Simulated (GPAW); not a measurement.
# RbH (Fm-3m): G0W0 on several meshes in GPAW

How does the mesh move the gap of RbH (Fm-3m)?

Calculated with GPAW 26.7.0; LDA and many-body steps on it, plane waves.

The database entry behind the starting cell differs from later determinations by our own check (0.1 to 0.3 % short, probably kX units), so it need not match the best structure at ambient conditions.

### 1. The structure

The structure is cubic, space group Fm-3m (No. 225). Conventional cell: a = 6.037 Å, b = 6.037 Å, c = 6.037 Å, α = 90.00°, β = 90.00°, γ = 90.00°. Rb has 6 H at 3.02 Å nearest. Nearest to H lie 6 Rb at 3.02 Å. Farther neighbours are not listed.

As a file:

```xyz
2
Lattice="0.0000 3.0185 3.0185 3.0185 0.0000 3.0185 3.0185 3.0185 0.0000" Properties=species:S:1:pos:R:3 pbc="T T T"
Rb    0.0000    0.0000    0.0000
H     3.0185    3.0185    3.0185
```

The cell and positions come from the Crystallography Open Database and are kept as given unless a step says otherwise.

### 2. Empty states on the mesh, 4×4×4 mesh, 503 bands

This step: GPAW 26.7.0; DFT, LDA, plane waves, PAW.

The sums over transitions need many empty states on a uniform mesh; this step solves for them.

Contents of run.py:

```python
import json
import numpy as np
from gpaw.mpi import world
from gpaw import GPAW

calc = GPAW('gs.gpw').fixed_density(kpts={'size': (4, 4, 4), 'gamma': True},
    parallel={'domain': 1, 'band': 1},
    txt='nscf.txt')
calc.diagonalize_full_hamiltonian(nbands=503)
calc.write('full.gpw', mode='all')
res = {}
kpts = calc.get_ibz_k_points()
res['kpts'] = kpts
res['eigenvalues'] = [calc.get_eigenvalues(kpt=k) for k in range(len(kpts))]
res['n_electrons'] = calc.get_number_of_electrons()

if world.rank == 0:
    with open('result.json', 'w') as f:
        json.dump(res, f, default=lambda x: x.tolist())
```

The run is started by

```
mpirun -n 4 gpaw python run.py
```

Numbers of over 12 decimals in the logs are rounded to 6 here.

The program printed:

```text
Diagonalizing LCAO Hamiltonian
Converting LCAO to pw mode
convergence criteria:
- Maximum integral of absolute [eigenst]ate change: 4e-08 eV^2 / valence electron
maximum number of iterations: 100

SCF iterations
|iter     |     time |      energy | eigst |  dens |
|iter:   1|  |             | +1.94 |       |
|iter:   2|  |             | +0.61 |       |
|iter:   3|  |             | -0.12 |       |
[...]
|iter:   7|  |             | -5.32 |       |
|iter:   8|  |             | -6.66 |       |
|iter:   9|  |             | -7.94c|       |
SCF steps: 9
  __  _  _
 | _ |_)|_||  |
 |__||  | ||/\| - 26.7.0

Input parameters:
  mode=PW(ecut=600.0),
  convergence={'density': 1e-06, 'bands': -3},
  gpts=array([25, 25, 25]),
  kpts=MonkhorstPack(size=(4, 4, 4), gamma=True),
  maxiter=100,
  nbands=12,
  occupations=Occupations(name='fermi-dirac', width=0.001, fixmagmom=False),
  parallel={'domain': 1, 'band': 1},
  xc=XC(name='LDA')
Matrix size: 1837x1837
# Writing to full.gpw (mode='all')
  [... matrices ...]

timing:  # [seconds]
  Total: 11.704  # ━━━━━━━━━━━━━━━━━━━━━━━━━━━━━━━━━━━━━━━━━━━━━━━━━━━━━━━━━━
```

Wall time 14 s (4 MPI ranks of Arm Neoverse V2, shared host); peak memory 1.7 GiB; 58 s of CPU time.

Numbers from this step:

```
gap                                                           : 2.536 eV
k of the valence top                                          : 0.5, 0.5, 0.5
k of the conduction bottom                                    : 0.5, 0.5, 0.5
least direct gap                                              : 2.536 eV
k points computed                                             : 8
lowest point of the top converged band, above the valence top : 238.6362 eV
```

On this mesh the gap is 2.536 eV.

### 3. 4×4×4

Now the one-shot GW correction: screening in the RPA, then the self-energy of the levels asked for.

This step: G0W0 on LDA, plane waves, PAW.

Contents of run.py:

```python
import json
import numpy as np
from gpaw.mpi import world
from gpaw.response.g0w0 import G0W0

gw = G0W0('full.gpw',
    filename='gw',
    kpts=[0, 7],
    bands=(3, 7),
    ecut=75,
    nbands=81,
    integrate_gamma='WS',
    ppa=True)
gw.calculate()
res = {mode: {k: v for k, v in r.items() if k != 'sigma_eskwn'}
       for mode, r in gw.all_results.items()}

if world.rank == 0:
    with open('result.json', 'w') as f:
        json.dump(res, f, default=lambda x: x.tolist())
```

The run is started by

```
mpirun -n 4 gpaw python run.py
```

The program printed:

```text
Using integrator: PointIntegrator
FrequencyGridDescriptor(from 0.000+0.000j to 0.000+27.211j eV, 2 points)
Nonperiodic BCs:  [False False False]
Using integrator: PointIntegrator
FrequencyGridDescriptor(from 0.000+0.000j to 0.000+27.211j eV, 2 points)
Nonperiodic BCs:  [False False False]
  ___  _ _ _
 |   || | | |
 | | || | | |
 |__ ||_____|
 |___|

BZ k-points: Symmetries present (total): 48

  [... matrices ...]
64 k-points: 4 x 4 x 4 Monkhorst-Pack grid + [1/8,1/8,1/8]
8 k-points in the irreducible part of the Brillouin zone
       k-points in crystal coordinates                weights
   0:     0.00000000    0.00000000    0.00000000          1/64
   1:     0.25000000    0.25000000    0.00000000          6/64
   2:     0.25000000    0.25000000    0.25000000          8/64
   3:     0.50000000    0.25000000   -0.25000000          6/64
   4:     0.50000000    0.25000000    0.25000000         12/64
   5:     0.50000000    0.50000000    0.00000000          3/64
   6:     0.50000000    0.50000000    0.25000000         24/64
   7:     0.50000000    0.50000000    0.50000000          4/64

Distributing spins, k-points and bands (1 x 2 x 4) over 4 processes
Number of blocks: 1

Quasi particle states:
k-points (IBZ indices): [0, 7]
Band range: (3, 7)
  [... matrices ...]
Computational parameters:
Plane wave cut-off: 75 eV
Number of bands: 81
Coulomb cutoff: None
Broadening: 0.1 eV

fxc modes: GW
Kernel: RPA
Using Godby-Needs plasmon-pole approximation:
  Fitting energy: i*E0, E0 = 1.000 Hartree
Summing all q:

Calculating screened Coulomb potential
No Coulomb truncation
FrequencyGridDescriptor(from 0.000+0.000j to 0.000+27.211j eV, 2 points)
Removing empty qpoint cache files...

Calculating chi0 body with:
    Ground state adapter containing:
    Number of spins: 1
    Number of kpoints: 64
    Number of irreducible kpoints: 8
    Number of completely occupied states: 5
    Number of partially occupied states: 5
    Occupied states memory: 1.192093 M / cpu

    Linear response parametrization:
    q_c: [0.0, 0.0, 0.0]
    Number of frequency points: 2
    Planewave cutoff: 75.0
    Number of bands: 81
    Number of planewaves: 65
    Broadening (eta): 1e-06
    comm.size: 4
    kncomm.size: 4
    blockcomm.size: 1

    Memory estimate of potentially large arrays:
        chi0_wGG: 0.128937 M / cpu
Integrating chi0 body.

Symmetries of q_c:
    Direct symmetries (Uq -> q): 48
    Indirect symmetries (TUq -> q): 0
In total 48 allowed symmetries.

  [... matrices ...]
8 groups of equivalent kpoints. 87.5% reduction.

Integral kind: response function
Integrating chi0 head and wings.

Symmetries of q_c:
    Direct symmetries (Uq -> q): 48
    Indirect symmetries (TUq -> q): 0
In total 48 allowed symmetries.

  [... matrices ...]
8 groups of equivalent kpoints. 87.5% reduction.

Integral kind: response function wings

Calculating chi0 body with:
    Ground state adapter containing:
    Number of spins: 1
    Number of kpoints: 64
    Number of irreducible kpoints: 8
    Number of completely occupied states: 5
    Number of partially occupied states: 5
    Occupied states memory: 1.192093 M / cpu

    Linear response parametrization:
[... the further q-points ...]

Results:
f:      Occupation numbers
eps:     KS-eigenvalues [eV]
vxc:     KS vxc [eV]
exx:     Exact exchange [eV]
sigma:   Self-energies [eV]
dsigma:  Self-energy derivatives
Z:       Renormalization factors
qp:      QP-energies [eV]

k-point 0 (0): (0.000, 0.000, 0.000)                GW
band       f     eps     vxc     exx   sigma  dsigma       Z      qp
                                                                   GW
   3   1.000  -9.357 -19.559 -25.020   3.034  -0.247   0.802 -11.303
   4   1.000  -1.337  -8.793 -12.533   1.700  -0.262   0.792  -2.952
   5   0.000   7.209  -9.516  -4.962  -3.387  -0.231   0.813   8.157
   6   0.000   7.258  -9.256  -4.010  -3.394  -0.190   0.840   8.815

k-point 1 (7): (0.500, 0.500, 0.500)                GW
band       f     eps     vxc     exx   sigma  dsigma       Z      qp
                                                                   GW
   3   1.000  -9.416 -19.444 -24.911   3.035  -0.241   0.806 -11.375
   4   1.000   0.666 -10.611 -13.997   1.475  -0.248   0.802  -0.867
   5   0.000   3.202  -7.507  -3.417  -2.975  -0.176   0.850   4.150
   6   0.000   6.686  -9.068  -4.113  -3.237  -0.196   0.836   8.123
```

Wall time 13 s (4 MPI ranks); peak memory 0.98 GiB.

Numbers from this step:

| Quantity | Value |
| --- | --- |
| G0W0 gap on the points computed | 5.016 eV |
| least direct G0W0 gap on the computed points | 5.016 eV |
| Z at the valence top | 0.8015 |
| Z at the conduction bottom | 0.8504 |
| starting gap on the mesh | 2.536 eV |
| k of the valence top | 0.5, 0.5, 0.5 |
| k of the conduction bottom | 0.5, 0.5, 0.5 |

The gap on the mesh goes from 2.54 eV to 5.02 eV, a correction of +2.48 eV.

### 4. Empty states on the mesh, 6×6×6 mesh, 91 bands

This step: DFT, LDA, plane waves, PAW.

Contents of run.py:

```python
import json
import numpy as np
from gpaw.mpi import world
from gpaw import GPAW

calc = GPAW('gs.gpw').fixed_density(kpts={'size': (6, 6, 6), 'gamma': True},
    nbands=106,
    convergence={'bands': 91},
    txt='nscf.txt')
calc.write('full.gpw', mode='all')
res = {}
kpts = calc.get_ibz_k_points()
res['kpts'] = kpts
res['eigenvalues'] = [calc.get_eigenvalues(kpt=k) for k in range(len(kpts))]
res['n_electrons'] = calc.get_number_of_electrons()

if world.rank == 0:
    with open('result.json', 'w') as f:
        json.dump(res, f, default=lambda x: x.tolist())
```

The run is started by

```
mpirun -n 4 gpaw python run.py
```

The program printed:

```text
Diagonalizing LCAO Hamiltonian
Converting LCAO to pw mode
convergence criteria:
- Maximum integral of absolute [eigenst]ate change: 4e-08 eV^2 / valence electron
maximum number of iterations: 100

SCF iterations
|iter     |     time |      energy | eigst |  dens |
|iter:   1|  |             | +4.58 |       |
|iter:   2|  |             | +3.33 |       |
|iter:   3|  |             | +2.13 |       |
[...]
|iter:  18|  |             | -7.03 |       |
|iter:  19|  |             | -7.30 |       |
|iter:  20|  |             | -7.64c|       |
SCF steps: 20
  __  _  _
 | _ |_)|_||  |
 |__||  | ||/\| - 26.7.0

Input parameters:
  mode=PW(ecut=600.0),
  convergence={'bands': 91},
  gpts=array([25, 25, 25]),
  kpts=MonkhorstPack(size=(6, 6, 6), gamma=True),
  maxiter=100,
  nbands=106,
  occupations=Occupations(name='fermi-dirac', width=0.001, fixmagmom=False),
  parallel={},
  xc=XC(name='LDA')
# Writing to full.gpw (mode='all')
  [... matrices ...]

timing:  # [seconds]
  Total: 0.035  # ━━━━━━━━━━━━━━━━━━━━━━━━━━━━━━━━━━━━━━━━━━━━━━━━━━━━━━━━━━━
```

Run time: 22 s. Hardware: 4 MPI ranks; peak memory 0.72 GiB.

This step gave:

```yaml
gap: 2.536 eV
k_of_the_valence_top: 0.5, 0.5, 0.5
k_of_the_conduction_bottom: 0.5, 0.5, 0.5
least_direct_gap: 2.536 eV
k_points_computed: 16
lowest_point_of_the_top_converged_band_above_the_valence_top: 71.9877 eV
```

On this mesh the gap is 2.536 eV.

### 5. 6×6×6

This step: G0W0 on LDA, plane waves, PAW.

Contents of run.py:

```python
import json
import numpy as np
from gpaw.mpi import world
from gpaw.response.g0w0 import G0W0

gw = G0W0('full.gpw',
    filename='gw',
    kpts=[0, 15],
    bands=(3, 7),
    ecut=75,
    nbands=81,
    integrate_gamma='WS',
    ppa=True)
gw.calculate()
res = {mode: {k: v for k, v in r.items() if k != 'sigma_eskwn'}
       for mode, r in gw.all_results.items()}

if world.rank == 0:
    with open('result.json', 'w') as f:
        json.dump(res, f, default=lambda x: x.tolist())
```

The run is started by

```
mpirun -n 4 gpaw python run.py
```

The program printed:

```text
Using integrator: PointIntegrator
FrequencyGridDescriptor(from 0.000+0.000j to 0.000+27.211j eV, 2 points)
Nonperiodic BCs:  [False False False]
Using integrator: PointIntegrator
FrequencyGridDescriptor(from 0.000+0.000j to 0.000+27.211j eV, 2 points)
Nonperiodic BCs:  [False False False]
  ___  _ _ _
 |   || | | |
 | | || | | |
 |__ ||_____|
 |___|

BZ k-points: Symmetries present (total): 48

  [... matrices ...]
216 k-points: 6 x 6 x 6 Monkhorst-Pack grid + [1/12,1/12,1/12]
16 k-points in the irreducible part of the Brillouin zone
       k-points in crystal coordinates                weights
   0:     0.00000000    0.00000000    0.00000000          1/216
   1:     0.16666667    0.16666667    0.00000000          6/216
   2:     0.16666667    0.16666667    0.16666667          8/216
[...]
9:     0.50000000    0.33333333   -0.16666667         12/216
          ...
  15:     0.50000000    0.50000000    0.50000000          4/216

Distributing spins, k-points and bands (1 x 2 x 4) over 4 processes
Number of blocks: 1

Quasi particle states:
k-points (IBZ indices): [0, 15]
Band range: (3, 7)
  [... matrices ...]
Computational parameters:
Plane wave cut-off: 75 eV
Number of bands: 81
Coulomb cutoff: None
Broadening: 0.1 eV

fxc modes: GW
Kernel: RPA
Using Godby-Needs plasmon-pole approximation:
  Fitting energy: i*E0, E0 = 1.000 Hartree
Summing all q:

Calculating screened Coulomb potential
No Coulomb truncation
FrequencyGridDescriptor(from 0.000+0.000j to 0.000+27.211j eV, 2 points)
Removing empty qpoint cache files...

Calculating chi0 body with:
    Ground state adapter containing:
    Number of spins: 1
    Number of kpoints: 216
    Number of irreducible kpoints: 16
    Number of completely occupied states: 5
[...]
q_c: [1.3877787807814457e-17, 1.3877787807814457e-17, 1.3877787807814457e-17]
    Number of frequency points: 2
    Planewave cutoff: 75.0
    Number of bands: 81
    Number of planewaves: 65
    Broadening (eta): 1e-06
    comm.size: 4
    kncomm.size: 4
    blockcomm.size: 1

    Memory estimate of potentially large arrays:
        chi0_wGG: 0.128937 M / cpu
Integrating chi0 body.

Symmetries of q_c:
    Direct symmetries (Uq -> q): 48
    Indirect symmetries (TUq -> q): 0
In total 48 allowed symmetries.

  [... matrices ...]
16 groups of equivalent kpoints. 92.592593% reduction.

Integral kind: response function
Integrating chi0 head and wings.

Symmetries of q_c:
    Direct symmetries (Uq -> q): 48
    Indirect symmetries (TUq -> q): 0
In total 48 allowed symmetries.

  [... matrices ...]
16 groups of equivalent kpoints. 92.592593% reduction.

Integral kind: response function wings

Calculating chi0 body with:
    Ground state adapter containing:
    Number of spins: 1
    Number of kpoints: 216
    Number of irreducible kpoints: 16
    Number of completely occupied states: 5
    Number of partially occupied states: 5
[... the further q-points ...]

Results:
f:      Occupation numbers
eps:     KS-eigenvalues [eV]
vxc:     KS vxc [eV]
exx:     Exact exchange [eV]
sigma:   Self-energies [eV]
dsigma:  Self-energy derivatives
Z:       Renormalization factors
qp:      QP-energies [eV]

k-point 0 (0): (0.000, 0.000, 0.000)                GW
band       f     eps     vxc     exx   sigma  dsigma       Z      qp
                                                                   GW
   3   1.000  -9.357 -19.559 -25.020   3.020  -0.250   0.800 -11.310
   4   1.000  -1.337  -8.793 -12.534   1.694  -0.260   0.794  -2.961
   5   0.000   7.209  -9.516  -4.959  -3.390  -0.240   0.807   8.149
[...]
k-point 1 (15): (0.500, 0.500, 0.500)                GW
band       f     eps     vxc     exx   sigma  dsigma       Z      qp
                                                                   GW
[...]
5   0.000   3.202  -7.507  -3.438  -2.947  -0.174   0.851   4.157
   6   0.000   6.686  -9.068  -4.114  -3.220  -0.184   0.844   8.150
```

It took 51 s on 4 MPI ranks; peak memory 1.2 GiB.

This step gave:

- G0W0 gap on the points computed: 5.025 eV
- least direct G0W0 gap on the computed points: 5.025 eV
- Z at the valence top: 0.8019
- Z at the conduction bottom: 0.8514
- starting gap on the mesh: 2.536 eV
- k of the valence top: 0.5, 0.5, 0.5
- k of the conduction bottom: 0.5, 0.5, 0.5

Against G0W0 in GPAW (4×4×4 mesh, 81 bands, screening to 75 eV, Godby-Needs plasmon pole), the gap moves by +0.009 eV.

### 6. Side by side

Times are wall times on 4 MPI ranks of Arm Neoverse V2, shared host, good to a factor of about two.

```csv
run,mesh,bands,screening cutoff (eV),DFT gap (eV),gap on the mesh (eV),direct (eV),time
4×4×4,4×4×4,81,75,2.536,5.016,5.016,13 s
6×6×6,6×6×6,81,75,2.536,5.025,5.025,51 s
```

### 7. Summary of results

```
4×4×4        : 5.016 eV
6×6×6        : 5.025 eV
known limits : not at the basis limit; no spin-orbit coupling
```

**Reading.** 6×6×6: +0.009 eV against 4×4×4. Bands and cutoff are finite, so the gap is not at the basis limit. The miss can reach some tenths of an eV and take either sign; the mesh is an error of its own. These stock PAW sets were not made for GW. In the G0W0 runs levels were corrected at 2 k points alone, so a gap called «on the mesh» is the least over those, and an edge elsewhere would be missed. The many-body steps are scalar-relativistic: spin-orbit coupling is not in them.

[Paths, hosts, dates, memory and timing lines, banners, echoed tables and standing remarks are left out of the program output.]

[Logs are printed without paths, hosts, clocks, repeated set-up lines and the standing remarks that a program may print on its own settings, such as how far it seeks lower states.]

[Runs of the session that timed out or met a known fault of the program may be left out.]

[Hosts, paths, dates, database ids (printed as entryN), source tags and the programs' standing remarks are cut or masked in the printed files.]
